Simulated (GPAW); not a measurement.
Computed results, one entry a study.

```cif
data_batio3
_symmetry_space_group_name_H-M 'P4/mmm'
_symmetry_Int_Tables_number 123
_cell_length_a 3.9998
_cell_length_b 3.9998
_cell_length_c 4.0180
_cell_angle_alpha 90.000
_cell_angle_beta 90.000
_cell_angle_gamma 90.000
_cell_volume 64.28
loop_
_atom_site_label
_atom_site_type_symbol
_atom_site_symmetry_multiplicity
_atom_site_Wyckoff_symbol
_atom_site_fract_x
_atom_site_fract_y
_atom_site_fract_z
_atom_site_occupancy
Ba1 Ba 1 a 0.00000 0.00000 0.00000 1
Ti1 Ti 1 d 0.50000 0.50000 0.50000 1
O1 O 2 e 0.00000 0.50000 0.50000 1
O2 O 1 c 0.50000 0.50000 0.00000 1
_calc_subject 'BaTiO3: optical spectrum from first principles'
_calc_method 'DFT, PBE, plane-wave PAW (GPAW data sets), scalar-relativistic, RPA, optical limit (and 2 further levels or steps)'
_calc_program 'GPAW 26.7.0'
_calc_settings_of_one_run 'response mesh 8×8×8, line width 0.15 eV, local field cutoff 50 eV, cutoff 500 eV, RPA kernel'
_calc_cost '3 runs, 5.9 min in all on 1 thread of Arm Neoverse N1, shared host (the runs of this entry)'
_calc_notes 'In this version of GPAW the matrix elements of the optical limit are incomplete, which can lower ε − 1 by up to a tenth where first-row anions or d states rule, and shift it by more in d metals. Excitons and phonon-assisted transitions are missing; PBE gaps are as a rule too small, which pulls the onset down and ε∞ up. Distinct maxima of Im ε, read by a parabola through the highest points, lie at 3.35 eV (5.1), 4.01 eV (7.3), 7.20 eV (4.7) and 8.38 eV (4.6) for E ∥ x. Spin-orbit coupling is left out although heavy atoms are present.'
_calc_electronic_dielectric_constant_eps_infinity_mean_over_x_y_and_z_by_symmetry_where_fewer_were_run_rpa '6.11'
_calc_main_peak_of_im_epsilon_first_axis '4.01 eV'
```

[Machine, clock and banner lines and Python warnings are left out of the logs.]

[Logs are printed without paths, hosts, clocks, repeated set-up lines and the standing remarks that a program may print on its own settings, such as how far it seeks lower states.]

[Hosts, paths, dates, database ids (printed as entryN), source tags and the programs' standing remarks are cut or masked in the printed files.]
